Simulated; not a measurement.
# V_B-H1 in BP (F-43m): charge-transition levels and formation energies

Charge states of V_B-H1 in BP (F-43m), set against the band edges. Model: a cell of 64 host atoms with 1 B taken out and 1 H put in.

Method: place-levels on r2SCAN runs: charge-transition levels and formation energies with image-charge correction and potential alignment at the atomic sites.

### 1. The starting structure

The cell holds 64 atoms: 31 B, 32 P and 1 H. Cell: a = 9.073 Å, b = 9.073 Å, c = 9.073 Å, α = 90.0°, β = 90.0°, γ = 90.0°. It derives from BP (space group F-43m). Nearest the centre at fractional (0.500, 0.500, 0.500): H64 at 0.53 Å, P8 at 1.96 Å, P46 at 1.96 Å, P31 at 1.96 Å, P53 at 1.96 Å, B57 at 3.21 Å, B58 at 3.21 Å, B59 at 3.21 Å.

Structure file:

```xyz
64
Lattice="9.0728 0.0000 0.0000 0.0000 0.0000 -9.0728 0.0000 9.0728 0.0000" Properties=species:S:1:pos:R:3 pbc="T T T"
B     0.0000    0.0000    0.0000
B     0.0000    2.2682   -2.2682
B     2.2682    2.2682    0.0000
B     2.2682    0.0000   -2.2682
P     1.1341    3.4023   -1.1341
P     1.1341    1.1341   -3.4023
P     3.4023    1.1341   -1.1341
P     3.4023    3.4023   -3.4023
B     0.0000    4.5364    0.0000
B     0.0000    6.8046   -2.2682
B     2.2682    6.8046    0.0000
B     2.2682    4.5364   -2.2682
P     1.1341    7.9387   -1.1341
P     1.1341    5.6705   -3.4023
P     3.4023    5.6705   -1.1341
P     3.4023    7.9387   -3.4023
B     0.0000    0.0000   -4.5364
B     0.0000    2.2682   -6.8046
B     2.2682    2.2682   -4.5364
B     2.2682    0.0000   -6.8046
P     1.1341    3.4023   -5.6705
P     1.1341    1.1341   -7.9387
P     3.4023    1.1341   -5.6705
P     3.4023    3.4023   -7.9387
B     0.0000    4.5364   -4.5364
B     0.0000    6.8046   -6.8046
B     2.2682    6.8046   -4.5364
B     2.2682    4.5364   -6.8046
P     1.1341    7.9387   -5.6705
P     1.1341    5.6705   -7.9387
P     3.4023    5.6705   -5.6705
P     3.4023    7.9387   -7.9387
B     4.5364    0.0000    0.0000
B     4.5364    2.2682   -2.2682
B     6.8046    2.2682    0.0000
B     6.8046    0.0000   -2.2682
P     5.6705    3.4023   -1.1341
P     5.6705    1.1341   -3.4023
P     7.9387    1.1341   -1.1341
P     7.9387    3.4023   -3.4023
B     4.5364    4.5364    0.0000
B     4.5364    6.8046   -2.2682
B     6.8046    6.8046    0.0000
B     6.8046    4.5364   -2.2682
P     5.6705    7.9387   -1.1341
P     5.6705    5.6705   -3.4023
P     7.9387    5.6705   -1.1341
P     7.9387    7.9387   -3.4023
B     4.5364    0.0000   -4.5364
B     4.5364    2.2682   -6.8046
B     6.8046    2.2682   -4.5364
B     6.8046    0.0000   -6.8046
P     5.6705    3.4023   -5.6705
P     5.6705    1.1341   -7.9387
P     7.9387    1.1341   -5.6705
P     7.9387    3.4023   -7.9387
B     4.5364    6.8046   -6.8046
B     6.8046    6.8046   -4.5364
B     6.8046    4.5364   -6.8046
P     5.6705    7.9387   -5.6705
P     5.6705    5.6705   -7.9387
P     7.9387    5.6705   -5.6705
P     7.9387    7.9387   -7.9387
H     4.2309    4.2309   -4.2309
```

Screening for the image-charge correction: ε∞ = 9.30, ε0 = 9.45, computed on the host (DFPT, PBEsol, on the LDA cell), and a cell off the functional's own equilibrium shifts the ionic part.

The cell's shortest repeat is 9.1 Å.

### 2. What was run first

A transition level is the Fermi level at which two charge states cost the same, so each charge needs its own total energy, at its own relaxed structure.

Each atom starts 0.05 Å or so off its site in a random direction: a symmetric start keeps its symmetry, and would miss off-centre moves and Jahn–Teller distortions. Forces are taken at the zone centre alone. The cell holds 2 electrons more than the neutral one, with a uniform background that keeps it neutral on the whole.

The sampling was tested on the host first: at the k-points planned (1x1x1 Gamma-centred) its energy lies 0.108 eV an atom from the dense-mesh value, so the final energies take a denser sampling.

One state's input; the others differ in charge, spin, start and seed, and in occupations where the table says so.

The input, qm2.relax_smeared/input.yaml:

```yaml
crystal:
  lattice:
    - [4.53640391, 0.0, 0.0]
    - [0.0, 0.0, -4.53640391]
    - [0.0, 4.53640391, 0.0]
  atoms:
    - { symbol: B, position: [0.0, 0.0, 0.0] }
    - { symbol: B, position: [0.0, 0.5, 0.5] }
    - { symbol: B, position: [0.5, 0.0, 0.5] }
    - { symbol: B, position: [0.5, 0.5, 0.0] }
    - { symbol: P, position: [0.25, 0.25, 0.75] }
    - { symbol: P, position: [0.25, 0.75, 0.25] }
    - { symbol: P, position: [0.75, 0.25, 0.25] }
    - { symbol: P, position: [0.75, 0.75, 0.75] }
  supercell: [2, 2, 2]
  defects:
    - { vacancy: 56 }
    - { interstitial: { symbol: H, position: [0.466325, 0.466325, 0.466325] } }
total_charge: -2
basis:
  ecutwfc: 500
  xc_grid: 2
hamiltonian:
  xc: r2scan
kpoints:
  mp_grid: { grid: [1, 1, 1] }
scf:
  occupations: { method: fermi_dirac, width: 0.01 }
  max_iter: 80
output:
  forces: true
  charged_corrections:
    epsilon: 9.3
    static_epsilon: 9.45
    defect_position: [0.5, 0.5, 0.5]
relax:
  f_tol: 0.01
  max_steps: 80
  random_displacement: { amplitude: 0.05, seed: 3307 }
checkpoint:
  write: "../qm2.relax_smeared.run"
  compress: false
  write_wavefunctions: true
  write_every: 100000
```

The run is started by

```
dft run input.yaml --threads 4 --pin off --max-ram 7536MiB --backend cpu --events-out ev --progress --plain --runs-dir out
```

Defect states can disperse in a cell of this size, so the energy is taken again at a 2×2×2 shifted mesh, on the relaxed structure.

The run of this state that the levels use, under r2SCAN:

The input, qm2.point/input.yaml:

```yaml
crystal:
  checkpoint: "../qm2.relax_smeared.run"
  host: checkpoint
total_charge: -2
basis:
  ecutwfc: 500
  xc_grid: 2
hamiltonian:
  xc: r2scan
kpoints:
  mp_grid: { grid: [2, 2, 2], shift: [0.5, 0.5, 0.5] }
scf:
  occupations: { method: fermi_dirac, width: 0.01 }
  max_iter: 80
output:
  forces: true
  eigenvalues: true
  charged_corrections:
    epsilon: 9.3
    static_epsilon: 9.45
    defect_position: [0.5, 0.5, 0.5]
  eigenstates: { localisation: true }
  populations: true
checkpoint:
  read: "../qm2.relax_smeared.run"
  write: "../qm2.point.run"
  compress: false
  write_wavefunctions: false
  write_every: 100000
```

Relaxations under r2SCAN at the zone centre alone; times on 4 threads of Arm Neoverse V2, shared host:

```csv
charge,moment (μB),occupations,outcome,steps,largest displacement against the far atoms (Å),time
−2,0,fermi-dirac,converged,7,0.16,41 s
0,0,fermi-dirac,converged,36,0.48,3.6 min
−2,2,fermi-dirac,converged,19,0.68,5.1 min
0,2,fermi-dirac,converged,5,0.22,83 s
```

Single points under r2SCAN at a 2×2×2 shifted mesh; times on 4 threads of Arm Neoverse V2, shared host:

```csv
charge,moment (μB),occupations,outcome,time
−2,0,fermi-dirac,converged,59 s
0,0,fermi-dirac,converged,69 s
−2,2,fermi-dirac,converged,2.1 min
0,2,fermi-dirac,converged,2.9 min
```

Distances (Å) from the ideal centre to the nearest atoms after relaxation with r2SCAN:

```csv
charge,moment (μB),1.,2.,3.,4.,5.,6.
−2,0,H 0.69,P 2.01,P 2.03,P 2.03,P 2.08,B 3.22
−2,2,H 0.86,P 1.98,P 2.01,P 2.03,P 2.03,B 3.19
0,0,H 0.81,P 1.98,P 2.05,P 2.05,P 2.07,B 3.15
0,2,H 0.74,P 2.06,P 2.07,P 2.07,P 2.12,B 3.20
```

### 3. Placing the levels, r2SCAN

A charged cell interacts with its images and the background, and its potential has another zero than the host's. place-levels removes the first by a point-charge model, screened by the static dielectric constant since the ions have relaxed around the charge, and the second by comparing potentials at atoms far from the defect.

The host is a run of the defect-free crystal in the same cutoffs, grids and k-points, so that basis and sampling errors cancel in part in the differences. The host is run in a cell of 8 atoms on a matching mesh. Its band edges are searched through the zone by a band path, so the gap is smaller than, or equal to, that on the mesh. Chemical potentials are energies per atom of B (alpha-rhombohedral (B12)) and H (H2 molecule), run with the same functional and cutoff.

The input, levels.point.yaml:

```yaml
host:
  run: host.point.run
states: [qm2.point.run, q0.point.run, qm2_M2.point.run, q0_M2.point.run]
geometry_from:
  qm2.point.run: qm2.relax_smeared.run
  q0.point.run: q0.relax_smeared.run
  qm2_M2.point.run: qm2_M2.relax_smeared.run
  q0_M2.point.run: q0_M2.relax_smeared.run
chemical_potentials:
  B:
    energy: -156.553983
    dataset: "<sha256 of the dataset>"
  H:
    energy: -15.945667
    dataset: "<sha256 of the dataset>"
epsilon: 9.3
static_epsilon: 9.45
vertical:
  - { from: qm2.point.run, to: qm2.point_neutral.run }
  - { from: qm2_M2.point.run, to: qm2_M2.point_neutral.run }
```

The run is started by

```
dft place-levels levels.point.yaml -- --threads 4 --pin off --max-ram 7536MiB
```

Numbers of over 12 decimals in the logs are rounded to 6 here.

What it wrote:

```text
[... repeated set-up lines and file paths are left out, and long positions are rounded to six places ...]
(0/-2) 0.971 eV above the valence edge, 0.440 eV under the conduction edge
formation energy of charge 0: +3.944 eV with the Fermi level at the valence edge
formation energy of charge -2: +5.885 eV with the Fermi level at the valence edge
vertical -2 to 0: no energy, since no alignment is typed
  the change from vertical[0].from (qm2.point.run) to vertical[0].to (qm2.point_neutral.run): by its potential at epsilon 9.3 it stands at 0.551 0.553 0.559, with an rms radius of about 3.3 Å (1.9 1.9 1.9 Å across the planes of the cell's vectors); [...]
vertical -2 to 0: no energy, since no alignment is typed
  the change from vertical[1].from (qm2_M2.point.run) to vertical[1].to (qm2_M2.point_neutral.run): by its potential at epsilon 9.3 it stands at 0.520 0.520 0.519, with an rms radius of about 5.1 Å (2.9 2.9 3.0 Å across the planes of the cell's vectors); [...]
  edges by r2scan, gap 1.410 eV; the host is sampled to repeats of 25.66 Å
  the defect's cells are sampled to repeats of 25.66 Å, like sampling
  charge 0: +0.000 eV for its dipole among its images, +0.000 omitted
  charge -2: -29168.9856 eV with its correction of +1.056 eV, at epsilon 9.45, aligned at sites: -0.0515 eV, mean over 35 atomic sites at or beyond 4.54 Å from the defect at [0.5000, 0.5000, 0.5000], with +0.000000 for the charge's moments and without [...]
  charge 0: states[1] (q0.point.run) stands 0.094 eV higher, with a moment of 0.00 μB against 2.00
  charge -2: states[2] (qm2_M2.point.run) stands 1.077 eV higher, with a moment of 2.00 μB against 0.00
  states[2] (qm2_M2.point.run): levels filled in part (TS 0.001 eV): its energy is of no whole electron's
  of states[3] (q0_M2.point.run): stability_check_not_made
  of states[0] (qm2.point.run): it parts from the run at its places by a charge that spreads by about 1.9 Å along one vector (1.6 Å or more is wide), by its potential at epsilon 9.3, taken for that of held ions (one typed too small widens it), where the cell [...]
  of states[1] (q0.point.run): its sublattices stand up to 0.0031 Å off the host's, which by the two runs' forces adds about +0.01 eV to its energy against the host's, and moves the band edges: relax the crystal first, and build the cells on it; [...]
  of states[2] (qm2_M2.point.run): it parts from the run at its places by a charge that spreads by about 3 Å along one vector (1.6 Å or more is wide), by its potential at epsilon 9.3, taken for that of held ions (one typed too small widens it), where the cell [...]
  of vertical[0].from (qm2.point.run): it parts from the run at its places by a charge that spreads by about 1.9 Å along one vector (1.6 Å or more is wide), by its potential at epsilon 9.3, taken for that of held ions (one typed too small widens it), where [...]
  vertical[0].to (qm2.point_neutral.run): levels filled in part (TS 0.012 eV): its energy is of no whole electron's
  vertical[1].from (qm2_M2.point.run): levels filled in part (TS 0.001 eV): its energy is of no whole electron's
  of vertical[1].from (qm2_M2.point.run): its displacements don't fall off away from the defect: farther atoms stand 0.012 Å off the host's places. [...]
  vertical[1].to (qm2_M2.point_neutral.run): levels filled in part (TS 0.004 eV): its energy is of no whole electron's
  of vertical[1].to (qm2_M2.point_neutral.run): its displacements don't fall off away from the defect: farther atoms stand 0.012 Å off the host's places. [...]
```

Run time: 0.32 s. Hardware: 4 threads of Arm Neoverse V2, shared host.

Levels between the charges placed, in eV above the valence top:

```csv
,gap (eV),(0/−2)
r2SCAN,1.41,0.97
```

Corrections by state:

```csv
charge,moment (μB),image terms and alignment (eV),band filling (eV),ε used,"over the lowest of its charge, as the program ranks them, band filling apart (eV)"
0,2.0,0.000,-,-,0.000
−2,0.0,1.056,-,9.45,0.000
0,0.0,0.000,-,-,0.094
−2,2.0,0.976,-,9.45,1.077
```

The charged structures listed were also run neutral, and place-levels reads from each pair, by the potential or the spins, how wide the charge is by which they differ; that can be the carrier of either run.

```csv
charge,rms radius (Å),spread where it is widest against the cell (Å),wide from (Å),reading
−2,3.3,1.95,1.57,wide
```

The neutral runs of these pairs need not share the spin of the lowest neutral state, and very wide values only mean spread over the cell.

From the program's caveats on the states, each cut to its opening words:

- charge 0 (2 μB), −2 (2 μB): flagged: stability check not made
- charge −2: it parts from the run at its places by a charge that spreads by about 1.9 Å along one vector (1.6 Å or more is wide), by its potential at epsilon 9.3, taken [...]
- charge −2: its alignment with the host at atomic sites is doubtful: the mean over the far sites moves by -0.0918 eV from their farther parts to their nearer, more than [...]
- charge 0: its sublattices stand up to 0.0031 Å off the host's, which by the two runs' forces adds about +0.01 eV to its energy against the host's, and moves the band [...]
- charge 0, −2 (2 μB): its displacements don't fall off away from the defect: farther atoms stand 0.012 Å off the host's places
- charge −2 (2 μB): it parts from the run at its places by a charge that spreads by about 3 Å along one vector (1.6 Å or more is wide), by its potential at epsilon 9.3, taken for [...]
- charge −2 (2 μB): its alignment with the host at atomic sites is doubtful: the mean over the far sites moves by -0.0728 eV from their farther parts to their nearer, more than [...]
- charge −2 (2 μB): the host's ions (past the first shell or, of a walk that freed a part, those that it held) aren't shown at rest: they stand up to 0.037 Å off their sites, 1.22 [...]
- charge −2 (2 μB): its moments are held at its close (magnetization.spin_locking), by a field of 0.649 eV a Bohr magneton, and its energy and levels are of the state that this [...]

Chemical potentials of the elements' reference phases, run alike. Formation energies (elemental references), with the Fermi level at the valence top and at the conduction bottom (gap 1.41 eV):

```csv
charge,at valence top (eV),at conduction bottom (eV),correction included (eV)
0,3.94,3.94,0.00
−2,5.89,3.06,1.06
```

Fermi level (eV), lowest formation energy (eV) and a bar from the least value:
```
     0.00       3.94 ##############################
     0.13       3.94 ##############################
     0.26       3.94 ##############################
     0.38       3.94 ##############################
     0.51       3.94 ##############################
     0.64       3.94 ##############################
     0.77       3.94 ##############################
     0.90       3.94 ##############################
     1.03       3.83 ##########################
     1.15       3.58 #################
     1.28       3.32 #########
     1.41       3.06
```

### 4. Outcome

```yaml
gap_of_the_host: 1.41 eV (r2SCAN)
level_0_minus_2: 0.97 eV above the valence top
lowest_of_the_charges_placed_just_above_the_valence_top_0p02_ev: 0
lowest_of_the_charges_placed_just_below_the_conduction_bottom_0p02_ev: −2
lowest_formation_energy_at_mid_gap_of_the_charges_run_elemental_references: 3.94 eV
```

Of the charges placed (−2 and 0), the lowest changes at 0.97 eV (0/−2) above the valence top, in a gap of 1.41 eV. (0/−2) lies nearer to a band edge than the share of the finite-size correction in it (0.53 eV), and that correction holds for a localised charge alone. Charge −1 is missing from the list. Charges above 0 and below −2 were not placed, so these runs say nothing of levels that involve them. States placed: 0 at 2 μB and 0 μB; −2 at 0 μB and 2 μB. Other spin states or structures, where not listed, weren't placed. H is taken at its element; compounds, which aren't counted here, bound the chemical potentials and would shift these formation energies. The program doubts the alignment of potentials for at least one state, a sign that the cell is small. What this leaves open: r2SCAN makes the gap too small and tends to spread out bound carriers; force components of up to 0.45 eV/Å remain in a run at the final settings.

[Logs are printed without paths, hosts, clocks, repeated set-up lines and the standing remarks that a program may print on its own settings, such as how far it seeks lower states.]

[Hosts, paths, dates, database ids (printed as entryN), source tags and the programs' standing remarks are cut or masked in the printed files.]

[Where a table of states has a column of steps, it counts the stored structures, which are thinned; the runs took as many ionic steps or more.]

[A defect's name tells the site on which it was built; relaxed atoms can leave that site.]

[For some hosts the program warned that the k-mesh of the response run may be too coarse for force constants and the static dielectric constant; such warnings are not shown here.]
